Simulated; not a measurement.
# CaS (Oldhamite, Fm-3m): a volume series of phonon spectra, part 2 of 4

Wanted: mode Grüneisen parameters of CaS (Oldhamite) and a free-energy fit over volumes.

Experimental results on record:
- heat capacity C_P per formula unit 47.4 J/mol/K near room temperature (given in “High-Throughput Prediction of Finite-Temperature Properties using the Quasi-Harmonic Approximation”, 2016, arXiv:1603.06924)

DFT LDA, scalar-relativistic, plane waves, PAW.

So far. Step 2 (A first coarse run): The start is under -3.8 GPa at this level and looks like an insulator or semiconductor on this mesh. Step 4 (Relaxing to small residual forces and stress): The residual pressure is 0.0097 GPa, small enough for phonons.

The database entry behind the starting cell differs from later determinations by our own check (0.1 to 0.3 % short, probably kX units), so it need not match the best structure at ambient conditions.

### Step 5. Phonons, V/V0 1

Phonons at this volume give one point of F(V, T); meshes stay fixed along the series.

input.yaml

```yaml
crystal:
  lattice:
    - [0.0, 2.7818840128, 2.7818840128]
    - [2.7818840128, 0.0, 2.7818840128]
    - [2.7818840128, 2.7818840128, 0.0]
  atoms:
    - { symbol: Ca, position: [0.0, 0.0, 0.0] }
    - { symbol: S, position: [0.5, 0.5, 0.5] }
kpoints:
  mp_grid: { grid: [8, 8, 8] }
hamiltonian:
  xc: lda
scf:
  occupations: { method: fixed }
output:
  eigenvalues: true
phonons:
  method: dfpt
  dielectric: true
  rigid_motions: translations
  qmesh: [4, 4, 4]
  temperatures: { t_max: 1000, t_step: 50 }
  qpath:
    path:
      - [[0.0, 0.0, 0.0], [0.5, 0.0, 0.5], [0.625, 0.25, 0.625]]
      - [[0.375, 0.375, 0.75], [0.0, 0.0, 0.0], [0.5, 0.5, 0.5], [0.5, 0.25, 0.75], [0.5, 0.0, 0.5]]
    npoints: 10
```

Run with:

```sh
> dft run input.yaml --threads 4 --pin off --max-ram 8192MiB --backend cpu --events-out ev --progress --plain --runs-dir out
```

Numbers of over 12 decimals in the logs are rounded to 6 here.

The log of the run:

```text
[...]
Crystal: 2 atoms, lattice volume = 43.057 Å³
Basis set: ecut = 420 eV, 869 PW (Γ), exchange–correlation on 54×54×54 points (8 copies of the dense FFT grid, shifted against one another)
Bands: 12, of which v1, the nominal top of the filled ones, is band 8 counted from 1 (7 counted from 0)
Symmetry: 48 space group operations
k-points: 59 of 512 (irreducible under 8 space group operations, time reversal used)
[...]
SCF iter   1: F=—  HF=-2646.704880 eV  |F-HF|=—  |Δ(HF+E_count)|=         —  Δρ=5.88e-3  dr2=1.42e-2  ethr=1.77e-3  ⟨swp⟩=4.4  Hψ=4022  notcnv=0  defer=37
[...]
SCF iter   7: F=-2646.700364 eV  HF=-2646.700364 eV  |F-HF|=1.18e-11  |Δ(HF+E_count)|=  8.96e-10  Δρ=2.74e-7  dr2=1.89e-11  ethr=1.00e-12  ⟨swp⟩=6.2  Hψ=4565  notcnv=0
SCF 1 converged in 7 iterations: F = -2646.700364 eV  dr2 = 1.89e-11
[...]
DFPT response loops at Γ: preconditioner auto → none (the input reference at scf.mixing.eps_inf says where Resta's filter doesn't serve); β = 0.50; Broyden in place of MSR1
── the response to a field inside a basis, on 8×8×8 k-points: an SCF that follows is theirs, and a resumed run solves both again ──
Bands: 9, of which v1, the nominal top of the filled ones, is band 8 counted from 1 (7 counted from 0)
k-points: 60 of 512 (irreducible under 12 space group operations)
[...]
Eigensolver: Dense (60 Hₖ)
SCF iter   1: F=—  HF=-2646.699244 eV  |F-HF|=—  |Δ(HF+E_count)|=         —  Δρ=8.00e-5  dr2=3.50e-7  ethr=1.00e-1
[...]
SCF iter   2: F=-2646.699244 eV  HF=-2646.699244 eV  |F-HF|=1.42e-7  |Δ(HF+E_count)|=   4.18e-7  Δρ=4.04e-5  dr2=8.57e-8  ethr=2.19e-9
SCF 1 converged in 2 iterations: F = -2646.699244 eV  dr2 = 8.57e-8
[...]
NSCF: frozen V_eff on 29 k-points
[...]
DFPT response loops at q = (0, 0, -0.5) (fractional): preconditioner auto → Resta (q_TF=auto, 2.313 Å⁻¹)  ε∞=5.5 (no band partly filled); β = 1.00, the filter's whole step (`scf.mixing.beta` (0.50) is not read by the response loops at its default; to damp them type it under 1.00, their step now; it binds the ground state too); Broyden in place of MSR1
[...]
SCF converged after 7 iterations
Free energy (F): -2646.700364 eV
[...]
Internal energy: -2646.700364 eV  (E = F + TS)
E sigma→0 (E₀):  -2646.700364 eV
Fermi energy:    6.494335 eV
[...]
--- Band table (eV; the first three rows and the last of 59) ---
  k-point 0: bands = [... 4 lower, -5.0496, 6.4943, 6.4943, 6.4943, 10.4319, 10.4319, 10.4319, 10.8220]
  k-point 1: bands = [... 4 lower, -4.9182, 5.7593, 6.2236, 6.2236, 10.4743, 10.6855, 10.6855, 11.5990]
  k-point 2: bands = [... 4 lower, -4.5838, 4.4761, 5.7074, 5.7074, 10.6234, 11.3254, 11.3254, 12.7442]
  k-point 58: bands = [... 4 lower, -4.1785, 4.5383, 4.5383, 4.7537, 11.2028, 11.2028, 12.5165, 13.0701]
--- Phonons (Γ-DFPT): 2 representative perturbations + reference, on 59 of 512 k-points (Σ response iterations 6) ---
  k mesh reduced under 8 symmetry operations, with k and −k counted as one. Each operation leaves every solved perturbation unchanged. A smaller set is not considered because the run solves the response to a homogeneous field
  ASR residual: 1.128e-4 → 0.000e0 eV/Å²; symmetrization residual: 1.012e-7 eV/Å²
  ASR residual per site (eV/Å²): 3.75e-5 1.13e-4
  Γ frequencies (cm⁻¹): 0.00 0.00 0.00 242.55 242.55 242.55
  ε∞ (high-frequency dielectric tensor):
        5.396721     0.000000     0.000000
        0.000000     5.396721     0.000000
        0.000000     0.000000     5.396721
  ε⁰ (static dielectric tensor: ions relaxed, cell fixed):
       11.432576    -0.000000     0.000000
       -0.000000    11.432576     0.000000
        0.000000     0.000000    11.432576
  ε⁰ − ε∞ (ionic part):
        6.035854    -0.000000     0.000000
       -0.000000     6.035854     0.000000
        0.000000     0.000000     6.035854
  softest optical mode at Γ: 242.55 cm⁻¹; the repairs (sum rule, projections) moved no ω² at Γ by more than (0.98 cm⁻¹)²
  Born effective charges Z* (e; rows j = field, columns β = displacement):
    site 0:
         2.35251   -0.00000    0.00000
        -0.00000    2.35251   -0.00000
        -0.00000   -0.00000    2.35251
    site 1:
        -2.35251    0.00000   -0.00000
         0.00000   -2.35251    0.00000
         0.00000    0.00000   -2.35251
  Z* charge neutrality: 1.783e-4 e pre-enforcement
  solved inside a basis spanned on kpoints, on 8×8×8 k-points, its susceptibility summed on 12×12×12: ε∞ is read to err by 1.4e-2, Z* by 1.1e-2 e (field_mesh: kpoints solves on kpoints); Z* is corrected for what the basis lacks
  optical modes at Γ without the LO–TO term, one row a degenerate level:
      ω (cm⁻¹)  modes    IR ((D/Å)²/amu)
        242.55      3            21.5050
  optical modes at Γ + LO–TO along q̂ = [1.0000, 0.0000, 0.0000]:
      ω (cm⁻¹)  modes    IR ((D/Å)²/amu)
        242.55      2            14.3367
        353.02      1             7.1683
  optical modes at Γ + LO–TO along q̂ = [0.0000, 1.0000, 0.0000]:
      ω (cm⁻¹)  modes    IR ((D/Å)²/amu)
        242.55      2            14.3367
        353.02      1             7.1683
  optical modes at Γ + LO–TO along q̂ = [0.0000, 0.0000, 1.0000]:
      ω (cm⁻¹)  modes    IR ((D/Å)²/amu)
        242.55      2            14.3367
        353.02      1             7.1683
--- Phonons (arbitrary-q DFPT): 8 irreducible q on the 4×4×4 mesh ---
  q = [0.0000, 0.0000, 0.0000] (star 1, of the zone-centre solve; hermiticity 5.25e-8, symmetrization 1.45e-14): -0.00 0.00 0.00 242.55 242.55 242.55
  q = [0.0000, 0.0000, 0.2500] (star 8, 2 solved perturbations on 288 of 512 k-point pairs; hermiticity 5.26e-7, symmetrization 8.36e-14): 108.62 108.62 159.30 234.75 234.75 338.03
[...]
q = [0.0000, 0.2500, 0.2500] (star 6, 4 solved perturbations in 528 linear systems a pass and spin channel, the states on 164 of 512 k-point pairs; hermiticity 1.36e-6, symmetrization 1.29e-13): 90.04 90.04 192.05 247.75 247.75 288.26
[...]
sum rule: each row above includes the acoustic sum rule's correction from the zone centre's row sums; it moved no ω² by more than (0.98 cm⁻¹)²
  mesh force constants: q→R imaginary residual 3.87e-18; ASR residual 1.128e-4 → 0.000e0 eV/Å²; symmetrization residual 4.441e-15 eV/Å²
  interpolated dispersion: 63 rows × 6 modes
  density of states and harmonic sums: on the 20×20×20 q-mesh, interpolated from the force constants of a 4×4×4 supercell (with the dipole–dipole term)
  largest difference from the sums on the solved wave vectors: F 1.08e-2 eV, S 1.49e-5 and C_V 3.99e-6 eV/K
  zero-point energy: 0.077369 eV/cell   skipped modes (ω ≤ 0): 3   left out of the sums: 6.25e-5 of the cell's modes: C_V's classical limit lies that fraction below 3 k_B per atom; for a crystal, a wire or a layer, F and S can be off by more, and a phonons.interpolated_qmesh denser along its periods is the remedy for the sampling
```

It took 57 s on 4 threads of Arm Neoverse V2, shared host; peak memory 0.84 GiB.

Numbers from this step:

* Γ frequencies: 0, 0, 0, 242.6, 242.6, 242.6 cm⁻¹ (negative: imaginary)
* lowest frequency on the path: 0 cm⁻¹
* zero-point energy: 0.07737 eV/cell
* point group: m-3m
* highest frequency: 353 cm⁻¹
* Debye temperature from the second moment: 401 K

LO-TO term included. Phonon branches along the path, in cm⁻¹:

| point | branch 1 | branch 2 | branch 3 | branch 4 | branch 5 | branch 6 |
| --- | --- | --- | --- | --- | --- | --- |
| Γ | 0 | 0 | 0 | 242 | 242 | 353 |
| halfway | 90 | 90 | 192 | 248 | 248 | 288 |
| X | 122 | 122 | 185 | 250 | 250 | 267 |
| halfway | 130 | 143 | 182 | 246 | 256 | 266 |
| U | 150 | 173 | 188 | 235 | 263 | 263 |
| jump to K | 150 | 173 | 188 | 235 | 263 | 263 |
| halfway | 107 | 140 | 187 | 222 | 252 | 314 |
| Γ | 0 | 0 | 0 | 242 | 242 | 353 |
| halfway | 109 | 109 | 159 | 235 | 235 | 338 |
| L | 173 | 173 | 209 | 209 | 272 | 284 |
| halfway | 167 | 168 | 221 | 222 | 260 | 267 |
| W | 161 | 161 | 206 | 232 | 260 | 260 |
| halfway | 136 | 160 | 180 | 248 | 254 | 265 |
| X | 122 | 122 | 185 | 250 | 250 | 267 |

The phonon branches as a text plot (rows in cm⁻¹):

```
    346 |***                      **********
    331 |   *                    *          **
    316 |    **                 *             **
    302 |                      *                *
    287 |      *                                 **
    272 |           *****    **                  *******      ***
    257 |       **** *************              *     ***********
    243 |************ ****  *     **********   *            ***
    228 |                 ** ** ****        ***       ******
    213 |       **         *****              ******** ***
    199 |      *  **                                      **
    184 |           *******     *            *              *****
    169 |    **          ******                 *********  ***
    154 |               * * *  * *          *  *         ***  *
    140 |              ***   ** *             *             **
    125 |   *       ****       *  **       * *                ***
    110 |        ***            **          *
     96 |      **                ***      **
     81 |  * **                     *
     66 |   *                     ***    **
     51 | *                         *    *
     37 |  *                         *  *
     22 | *                          *  *
      7 |*                            **
         Γ           X  U|K            Γ         L        W     X
```

Tetrahedra on 20 20 20, mean over bins of 5 cm⁻¹. Table of phonon density of states by wavenumber; read off at these points:

wavenumber (cm⁻¹), phonon density of states (1/cm⁻¹/cell) and a bar:
```
        2     0.0000 
       18     0.0001 
       38     0.0006 
       52     0.0014 #
       68     0.0027 #
       88     0.0054 ##
      102     0.0089 ####
      118     0.0148 #######
      138     0.0235 ###########
      152     0.0279 #############
      168     0.0407 ##################
      172     0.0627 ############################
      188     0.0110 #####
      202     0.0175 ########
      212     0.0662 ##############################
      218     0.0236 ###########
      238     0.0499 #######################
      248     0.0663 ##############################
      252     0.0465 #####################
      262     0.0617 ############################
      268     0.0307 ##############
      288     0.0100 #####
      302     0.0073 ###
      318     0.0057 ###
      338     0.0038 ##
      352     0.0005
```

Harmonic. Thermo, by row:

| T (K) | F_vib (meV/atom) | S (J/mol-atom/K) | C_V (J/mol-atom/K) |
| --- | --- | --- | --- |
| 0 | 38.68 | 0 | 0 |
| 50 | 38.54 | 1.2 | 3.607 |
| 100 | 36.63 | 6.607 | 12.67 |
| 150 | 31.57 | 12.87 | 17.94 |
| 200 | 23.42 | 18.43 | 20.59 |
| 250 | 12.61 | 23.19 | 22.01 |
| 300 | -0.5 | 27.29 | 22.85 |
| 350 | -15.58 | 30.85 | 23.38 |
| 400 | -32.4 | 34 | 23.73 |
| 450 | -50.76 | 36.81 | 23.98 |
| 500 | -70.5 | 39.34 | 24.16 |
| 550 | -91.5 | 41.65 | 24.29 |
| 600 | -113.6 | 43.77 | 24.39 |
| 650 | -136.8 | 45.73 | 24.47 |
| 700 | -161 | 47.54 | 24.54 |
| 750 | -186.1 | 49.24 | 24.59 |
| 800 | -212 | 50.83 | 24.63 |
| 850 | -238.8 | 52.32 | 24.67 |
| 900 | -266.2 | 53.73 | 24.7 |
| 950 | -294.4 | 55.07 | 24.72 |
| 1000 | -323.3 | 56.34 | 24.74 |

The modes has structure finer than the step of the table below, so its rows give means over 20 cm⁻¹, whole bins alone (the curve runs from -10 to 373 cm⁻¹). Peaks (cm⁻¹: height): Ca 172.9: 0.0418, 209.0: 0.0168, 245.1: 0.0256; S 160.9: 0.00895, 211.4: 0.0344, 247.6: 0.0368, 262.0: 0.0399.

Phonopy on the run's constants, 17x17x17 mesh, Gaussian sigma 2.7 cm⁻¹. Table of modes by wavenumber; means over each step; values in 1/cm⁻¹/cell:

| wavenumber (cm⁻¹) | Ca | S |
| --- | --- | --- |
| 0 | 1.7e-5 | 1.3e-5 |
| 20 | 1.3e-4 | 1.0e-4 |
| 40 | 4.6e-4 | 3.6e-4 |
| 60 | 0.00111 | 8.5e-4 |
| 80 | 0.00251 | 0.00185 |
| 100 | 0.00497 | 0.00341 |
| 120 | 0.0104 | 0.00650 |
| 140 | 0.0157 | 0.00839 |
| 160 | 0.0247 | 0.00864 |
| 180 | 0.0173 | 0.00453 |
| 200 | 0.00989 | 0.00976 |
| 220 | 0.0117 | 0.0249 |
| 240 | 0.0207 | 0.0320 |
| 260 | 0.0174 | 0.0321 |
| 280 | 0.00511 | 0.00766 |
| 300 | 0.00358 | 0.00407 |
| 320 | 0.00259 | 0.00296 |
| 340 | 0.00156 | 0.00186 |
| 360 | 1.1e-4 | 1.4e-4 |

Born charge (rows field, columns displacement) (e), principal values of the symmetric part by kind of site:

| atom | atoms with these values | low | middle | high | mean |
| --- | --- | --- | --- | --- | --- |
| Ca1 | 1 | 2.35 | 2.35 | 2.35 | 2.35 |
| S2 | 1 | -2.35 | -2.35 | -2.35 | -2.35 |

In full for Ca1:

```
2.35 0.00 0.00
0.00 2.35 0.00
0.00 0.00 2.35
```

ε∞:

```
5.40 0.00 0.00
0.00 5.40 0.00
0.00 0.00 5.40
```

No LO-TO term. Modes at Γ, with each element's share of the kinetic energy:

| mode | frequency (cm⁻¹) | symmetry | Ca % | S % |
| --- | --- | --- | --- | --- |
| 1 | 0.0 | T1u | 56 | 44 |
| 2 | 0.0 | T1u | 56 | 44 |
| 3 | 0.0 | T1u | 56 | 44 |
| 4 | 242.5 | T1u | 44 | 56 |
| 5 | 242.5 | T1u | 44 | 56 |
| 6 | 242.5 | T1u | 44 | 56 |

Displacements in mode 4 (242.5 cm⁻¹), the largest set to 1:
```
Ca1  0.47  0.17 -0.80
S2  -0.58 -0.21  1.00
```

No mode is imaginary beyond numerical noise at the solved wavevectors.

### Step 6. A cell at another volume, V/V0 1.015

Symmetry fixes every atom, so a single point at the scaled cell gives the energy and pressure of this member.

The cell differs from the one that the last finished run ended in (a 3.934 → 3.954 Å, b 3.934 → 3.954 Å, c 3.934 → 3.954 Å).

input.yaml, the sections that differ from step 5:

```yaml
crystal:
  lattice:
    - [0.0, 2.7957244596, 2.7957244596]
    - [2.7957244596, 0.0, 2.7957244596]
    - [2.7957244596, 2.7957244596, 0.0]
  atoms:
    - { symbol: Ca, position: [0.0, 0.0, 0.0] }
    - { symbol: S, position: [0.5, 0.5, 0.5] }
output:
  forces: true
  stress: true
  eigenvalues: true
# kpoints, hamiltonian, scf: as in step 5
# phonons: removed
```

The log of the run:

```text
[...]
Crystal: 2 atoms, lattice volume = 43.703 Å³
Basis set: ecut = 420 eV, 869 PW (Γ)
Bands: 12, of which v1, the nominal top of the filled ones, is band 8 counted from 1 (7 counted from 0)
Symmetry: 48 space group operations
[...]
k-points: 29 of 512
[...]
SCF iter   1: F=—  HF=-2646.703089 eV  |F-HF|=—  |Δ(HF+E_count)|=         —  Δρ=5.84e-3  dr2=1.45e-2  ethr=1.77e-3  ⟨swp⟩=4.5  Hψ=1977  notcnv=0  defer=16
[...]
SCF iter   6: F=-2646.698408 eV  HF=-2646.698408 eV  |F-HF|=2.22e-9  |Δ(HF+E_count)|=   9.19e-9  Δρ=2.79e-6  dr2=3.09e-9  ethr=2.90e-10  ⟨swp⟩=3.8  Hψ=2017  notcnv=0
SCF 1 converged in 6 iterations: F = -2646.698408 eV  dr2 = 3.09e-9
[...]
SCF converged after 6 iterations
Free energy (F): -2646.698408 eV
[...]
Internal energy: -2646.698408 eV  (E = F + TS)
E sigma→0 (E₀):  -2646.698408 eV
Fermi energy:    6.328618 eV
[...]
--- Stress (GPa, compression-positive) ---
       -0.966779      -0.000000      -0.000000
       -0.000000      -0.966779       0.000000
       -0.000000       0.000000      -0.966779
  P = ⅓ Tr σ = -0.9668 GPa (-9.668 kbar)
--- Band table (eV; the first three rows and the last of 29) ---
  k-point 0: bands = [... 4 lower, -5.1624, 6.3286, 6.3286, 6.3286, 10.2749, 10.2749, 10.2749, 10.5565]
  k-point 1: bands = [... 4 lower, -5.0358, 5.6033, 6.0662, 6.0662, 10.3063, 10.5235, 10.5235, 11.3461]
  k-point 2: bands = [... 4 lower, -4.7137, 4.3397, 5.5634, 5.5634, 10.4486, 11.1511, 11.1511, 12.5346]
  k-point 28: bands = [... 4 lower, -4.3164, 4.4009, 4.4009, 4.6207, 11.0252, 11.0252, 12.3058, 12.8409]
```

Elapsed: 0.41 s, on 4 threads; peak memory 0.27 GiB.

This step gave:

```yaml
pressure: -0.9668 GPa
gap_on_the_k_mesh: 2.014 eV
volume_per_atom: 21.85 Å³
```

At this level the gap is 2.01 eV on the k-mesh of the self-consistent run, which can miss the band edges.

### Step 7. Phonons, V/V0 1.015

Phonons at this volume give one point of F(V, T); meshes stay fixed along the series.

input.yaml, the sections that differ from step 6:

```yaml
output:
  eigenvalues: true
phonons:
  method: dfpt
  dielectric: true
  rigid_motions: translations
  qmesh: [4, 4, 4]
  temperatures: { t_max: 1000, t_step: 50 }
  qpath:
    path:
      - [[0.0, 0.0, 0.0], [0.5, 0.0, 0.5], [0.625, 0.25, 0.625]]
      - [[0.375, 0.375, 0.75], [0.0, 0.0, 0.0], [0.5, 0.5, 0.5], [0.5, 0.25, 0.75], [0.5, 0.0, 0.5]]
    npoints: 10
# crystal, kpoints, hamiltonian, scf: as in step 6
```

The log of the run:

```text
[...]
Crystal: 2 atoms, lattice volume = 43.703 Å³
Basis set: ecut = 420 eV, 869 PW (Γ), exchange–correlation on 54×54×54 points (8 copies of the dense FFT grid, shifted against one another)
Bands: 12, of which v1, the nominal top of the filled ones, is band 8 counted from 1 (7 counted from 0)
Symmetry: 48 space group operations
k-points: 59 of 512 (irreducible under 8 space group operations, time reversal used)
[...]
optical modes at Γ + LO–TO along q̂ = [0.0000, 1.0000, 0.0000]:
      ω (cm⁻¹)  modes    IR ((D/Å)²/amu)
        234.97      2            14.3606
        347.42      1             7.1803
  optical modes at Γ + LO–TO along q̂ = [0.0000, 0.0000, 1.0000]:
      ω (cm⁻¹)  modes    IR ((D/Å)²/amu)
        234.97      2            14.3606
        347.42      1             7.1803
--- Phonons (arbitrary-q DFPT): 8 irreducible q on the 4×4×4 mesh ---
[...]
interpolated dispersion: 63 rows × 6 modes
[...]
[key lines of the parts left out:]
SCF converged after 7 iterations
Free energy (F): -2646.698409 eV
Fermi energy:    6.328666 eV
```

The job ended after 58 s (4 threads; peak memory 0.85 GiB).

No mode is imaginary beyond numerical noise at the solved wavevectors. The highest zone-centre mode (no LO–TO term) moved by -3.1 % for a volume change of +1.5 %.

### Step 8. A cell at another volume, V/V0 0.985

Symmetry fixes every atom, so a single point at the scaled cell gives the energy and pressure of this member.

The cell differs from the one that the last finished run ended in (a 3.954 → 3.914 Å, b 3.954 → 3.914 Å, c 3.954 → 3.914 Å).

input.yaml, the sections that differ from step 7:

```yaml
crystal:
  lattice:
    - [0.0, 2.7679044602, 2.7679044602]
    - [2.7679044602, 0.0, 2.7679044602]
    - [2.7679044602, 2.7679044602, 0.0]
  atoms:
    - { symbol: Ca, position: [0.0, 0.0, 0.0] }
    - { symbol: S, position: [0.5, 0.5, 0.5] }
output:
  forces: true
  stress: true
  eigenvalues: true
# kpoints, hamiltonian, scf: as in step 7
# phonons: removed
```

The log of the run:

```text
[...]
Crystal: 2 atoms, lattice volume = 42.411 Å³
Basis set: ecut = 420 eV, 869 PW (Γ)
Bands: 12, of which v1, the nominal top of the filled ones, is band 8 counted from 1 (7 counted from 0)
Symmetry: 48 space group operations
[...]
k-points: 29 of 512
[...]
--- Band table (eV; the first three rows and the last of 29) ---
  k-point 0: bands = [... 4 lower, -4.9334, 6.6653, 6.6653, 6.6653, 10.5927, 10.5927, 10.5927, 11.0961]
  k-point 1: bands = [... 4 lower, -4.7969, 5.9203, 6.3858, 6.3858, 10.6455, 10.8514, 10.8514, 11.7867]
  k-point 2: bands = [... 4 lower, -4.4496, 4.6168, 5.8556, 5.8556, 10.8024, 11.5040, 11.5040, 12.9594]
  k-point 28: bands = [... 4 lower, -4.0363, 4.6804, 4.6804, 4.8909, 11.3850, 11.3850, 12.7328, 13.3053]
[key lines of the parts left out:]
SCF converged after 6 iterations
Free energy (F): -2646.698224 eV
Fermi energy:    6.665287 eV
P = ⅓ Tr σ = 1.0648 GPa (10.648 kbar)
```

Run time: 0.42 s. Hardware: 4 threads; peak memory 0.27 GiB.

The run ends at a pressure of 1.06 GPa.

(Part 2 of 4 ends here.)

[Logs are printed without paths, hosts, clocks, repeated set-up lines and the standing remarks that a program may print on its own settings, such as how far it seeks lower states.]

[Hosts, paths, dates, database ids (printed as entryN), source tags and the programs' standing remarks are cut or masked in the printed files.]

[A step with changed settings may run another functional than the one named; its input shows which.]

[Of the runs on displaced cells, only some may be shown.]
